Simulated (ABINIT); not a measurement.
# CsI (Pm-3m): G0W0 with ABINIT, start to end, part 2 of 2

How does a plane-wave GW calculation on CsI (Pm-3m) run from the first input to the gap?

ABINIT 10.8.3; PBE and many-body steps on it, plane waves. Known limits of the many-body steps: not at the basis limit; no spin-orbit coupling.

So far. Step 3 (Empty states on the mesh, 4×4×4 mesh, 210 bands): On this mesh the gap is 3.883 eV. Step 4 (Screening, 4×4×4 mesh, 192 bands, screening to 149.7 eV): Local fields lower ε∞ by 18 %.

## Step 5: Self-energy, 4×4×4 mesh, 192 bands, screening to 149.7 eV

The self-energy is evaluated for the states that the input lists, and the levels follow from it, in one-shot runs by the linearised quasiparticle equation.

This step: G0W0 on PBE, plane waves, norm-conserving pseudopotentials.

File run.abi:

```
acell 3*1.0 Angstrom
rprim 
  4.566700000000 0.000000000000 0.000000000000
  0.000000000000 4.566700000000 0.000000000000
  0.000000000000 0.000000000000 4.566700000000
ntypat 2
znucl 55 53
natom 2
typat 1 2
xred 
  0.000000000000 0.000000000000 0.000000000000
  0.500000000000 0.500000000000 0.500000000000
pp_dirpath "pseudos"
pseudos "Cs.upf, I.upf"
ecut 31
ngkpt 4 4 4
nshiftk 1
shiftk 0 0 0
kptopt 1
chksymbreak 0
istwfk *1
occopt 1
irdwfk 1
optdriver 4
nband 192
gwcalctyp 0
ecutsigx 31
symsigma 1
nkptgw 2
kptgw 
  0.5000000000 0.5000000000 0.0000000000
  0.0000000000 0.0000000000 0.0000000000
bdgw 
  6 10
  6 11
ecuteps 5.5
irdscr 1
ppmodel 1
indata_prefix "in"
outdata_prefix "out"
tmpdata_prefix "tmp"
```

The run is started by

```
OMP_NUM_THREADS=1 mpirun -n 4 abinit run.abi > log
```

Numbers of over 12 decimals in the logs are rounded to 6 here.

The program printed:

```text
.Version 10.8.3 of ABINIT. v10.8.2 released Aug 2026.

 Symmetries : space group Pm -3 m (#221); Bravais cP (primitive cubic)
[... echo of the input left out ...]
== DATASET  1 ==================================================================
-   mpi_nproc: 4, omp_nthreads: 1 (-1 if OMP is not activated)

--- !DatasetInfo
iteration_state: {dtset: 1, }
dimensions: {natom: 2, nkpt: 10, mband: 192, nsppol: 1, nspinor: 1, nspden: 1, mpw: 5400, }
cutoff_energies: {ecut:  31.0, pawecutdg:  -1.0, }
electrons: {nelect:   1.60000000E+01, charge:   0.00000000E+00, occopt:   1.00000000E+00, tsmear:   1.00000000E-02, }

 SIGMA: Calculation of the GW corrections

 Based on a program developped by R.W. Godby, V. Olevano, G. Onida, and L. Reining.
 Incorporated in ABINIT by V. Olevano, G.-M. Rignanese, and M. Torrent.
.Using double precision arithmetic ; gwpc =  8

[... cell and pseudopotentials left out ...]
--------------------------------------------------------------------------------

 ==== K-mesh for the wavefunctions ====
 Number of points in the irreducible wedge :    10
[... list of points left out ...]
 Together with 48 symmetry operations and time-reversal symmetry
 yields    64 points in the full Brillouin Zone.

 ==== Q-mesh for screening function ====
 Number of points in the irreducible wedge :    10
[... list of points left out ...]
 Together with 48 symmetry operations and time-reversal symmetry
 yields    64 points in the full Brillouin Zone.

 vcoul_init : cutoff-mode = AUXILIARY_FUNCTION
 q-points for optical limit:   1
     1)      0.000010    0.000020    0.000030
 setmesh: FFT mesh size selected  =    45x   45x   45
          total number of points  =        91125

 Number of electrons calculated from density =   16.0000; Expected =   16.0000
 average of density, n =  0.024895
 r_s =    2.1245
 omega_plasma =   15.2200 [eV]

 === KS Band Gaps ===
  >>>> For spin  1
   Minimum direct gap =   3.9685 [eV], located at k-point      :   0.0000  0.0000  0.0000
   Fundamental gap    =   3.8826 [eV], Top of valence bands at :   0.5000  0.5000  0.0000
                                       Bottom of conduction at :   0.0000  0.0000  0.0000
 SIGMA fundamental parameters:
 PLASMON POLE MODEL  1
 number of plane-waves for SigmaX                 5257
 number of plane-waves for SigmaC and W            389
 number of plane-waves for wavefunctions          5257
 number of bands                                   192
 number of independent spin polarizations            1
 number of spinorial components                      1
 number of k-points in IBZ                          10
 number of q-points in IBZ                          10
 number of symmetry operations                      48
 number of k-points in BZ                           64
 number of q-points in BZ                           64
 number of frequencies for dSigma/dE                 9
 frequency step for dSigma/dE [eV]                0.25
 number of omega for Sigma on real axis              0
 max omega for Sigma on real axis  [eV]           0.00
 zcut for avoiding poles [eV]                     0.10

 EPSILON^-1 parameters (SCR file):
 dimension of the eps^-1 matrix on file            389
 dimension of the eps^-1 matrix used               389
 number of plane-waves for wavefunctions          5257
 number of bands                                   192
 number of q-points in IBZ                          10
 number of frequencies                               2
 number of real frequencies                          1
 number of imag frequencies                          1

 matrix elements of self-energy operator (all in [eV])

 Perturbative Calculation

--- !SelfEnergy_ee
iteration_state: {dtset: 1, }
kpoint     : [   0.500,    0.500,    0.000, ]
spin       : 1
KS_gap     :    4.255
QP_gap     :    6.063
Delta_QP_KS:    1.808
data: !SigmaeeData |
     Band     E0 <VxcDFT>   SigX SigC(E0)      Z dSigC/dE  Sig(E)    E-E0       E
        6   0.521 -10.693 -14.016   1.513   0.796  -0.256 -12.134  -1.441  -0.920
        7   0.521 -10.693 -14.016   1.513   0.796  -0.256 -12.134  -1.441  -0.920
        8   1.377 -11.175 -14.175   1.343   0.801  -0.249 -12.502  -1.327   0.050
        9   5.632  -6.875  -3.183  -3.120   0.841  -0.189  -6.394   0.481   6.112
       10   6.310  -7.494  -3.617  -3.157   0.838  -0.193  -6.891   0.603   6.913

--- !SelfEnergy_ee
iteration_state: {dtset: 1, }
kpoint     : [   0.000,    0.000,    0.000, ]
spin       : 1
KS_gap     :    3.968
QP_gap     :    5.757
Delta_QP_KS:    1.788
data: !SigmaeeData |
     Band     E0 <VxcDFT>   SigX SigC(E0)      Z dSigC/dE  Sig(E)    E-E0       E
        6   1.291 -11.162 -14.184   1.351   0.801  -0.249 -12.500  -1.338  -0.048
        7   1.291 -11.162 -14.184   1.351   0.801  -0.249 -12.500  -1.338  -0.048
        8   1.291 -11.162 -14.184   1.351   0.801  -0.249 -12.500  -1.338  -0.048
        9   5.259  -6.867  -3.168  -3.166   0.844  -0.185  -6.418   0.450   5.709
       10   5.570  -6.929  -3.251  -3.078   0.840  -0.191  -6.425   0.504   6.074
       11   5.570  -6.929  -3.251  -3.078   0.840  -0.191  -6.425   0.504   6.074

== END DATASET(S) ==============================================================
================================================================================

 -outvars: echo values of variables after computation  --------
           etotal      0.0000000000E+00
            nband         192
             nkpt          10
          spgroup         221
 [... the other variables as echoed above ...]

 Calculation completed.
```

Run time: 55 s. Hardware: 4 MPI ranks of Arm Neoverse V1, shared host; peak memory 1.9 GiB.

Numbers from this step:

| Quantity | Value |
| --- | --- |
| G0W0 gap on the points computed | 5.659 eV |
| starting gap on the mesh | 3.883 eV |
| k of the valence top | 0.5, 0.5, 0 |
| k of the conduction bottom | 0, 0, 0 |
| Z at the valence top | 0.801 |
| Z at the conduction bottom | 0.844 |
| least direct G0W0 gap on the computed points | 5.757 eV |

The gap on the mesh goes from 3.88 eV to 5.66 eV, a correction of +1.78 eV.

Limits: finite bands, cutoff and mesh; no spin-orbit coupling. v1 is the top filled band, c1 the lowest empty one. Levels before and after the correction, in eV, zero at the valence-band top of each column:

```
           conduction bottom  valence top
Kohn-Sham               3.88         0.00
     G0W0               5.66         0.00
```

```
                       level  energy (eV)
Kohn-Sham  (0.5 0.5 0) v3-v2       -0.856
Kohn-Sham     (0.5 0.5 0) v1        0.000
Kohn-Sham     (0.5 0.5 0) c1        4.255
Kohn-Sham     (0.5 0.5 0) c2        4.933
Kohn-Sham            Γ v3-v1       -0.086
Kohn-Sham               Γ c1        3.883
Kohn-Sham            Γ c2-c3        4.194
     G0W0  (0.5 0.5 0) v3-v2       -0.970
     G0W0     (0.5 0.5 0) v1        0.000
     G0W0     (0.5 0.5 0) c1        6.062
     G0W0     (0.5 0.5 0) c2        6.863
     G0W0            Γ v3-v1       -0.098
     G0W0               Γ c1        5.659
     G0W0            Γ c2-c3        6.024
```

## Step 6: Where the time went

Times are wall times on 4 MPI ranks of Arm Neoverse V1, shared host, good to a factor of about two.

```
                    step     time  share  memory (GiB)
            ground state     11 s    4 %          0.31
empty states on the mesh  2.4 min   50 %          0.49
               screening     81 s   28 %           1.7
             self-energy     55 s   19 %           1.9
```

## Step 7: Summary of results

- PBE gap: 3.88 eV, indirect
- G0W0 gap on the mesh: 5.66 eV
- GW settings: 4×4×4 mesh, 192 bands, screening to 149.7 eV, Godby-Needs plasmon pole
- known limits: not at the basis limit; no spin-orbit coupling

What this shows: G0W0 moves the gap on the mesh from 3.88 eV to 5.66 eV (+1.78 eV), with Z of 0.80 and 0.84 at the edges. Local fields lower the RPA ε∞ on this mesh from 3.80 to 3.12. Only 2 of the mesh's irreducible points were corrected, so a valley elsewhere could overtake. The dearest step here is «empty states on the mesh». Bands and cutoff are finite, so the gap is not at the basis limit. The miss can reach some tenths of an eV and take either sign; the mesh is an error of its own. In the G0W0 run levels were corrected at 2 k points alone, so a gap called «on the mesh» is the least over those, and an edge elsewhere would be missed. The many-body steps are scalar-relativistic: spin-orbit coupling is not in them.

[Paths, hosts, dates, memory and timing lines, banners, echoed tables and standing remarks are left out of the program output.]

[Logs are printed without paths, hosts, clocks, repeated set-up lines and the standing remarks that a program may print on its own settings, such as how far it seeks lower states.]

[Runs of the session that timed out or met a known fault of the program may be left out.]

[Hosts, paths, dates, database ids (printed as entryN), source tags and the programs' standing remarks are cut or masked in the printed files.]

[G0W0 gaps are taken among the corrected bands and points alone; a level outside them can change the order at an edge.]

[Where the unnamed code stands beside ABINIT at settings called matched, ABINIT's density can come from a denser mesh and the files from another edition; pairs whose starting gaps differed by over 0.03 eV were left out, so agreement reads better than it is.]
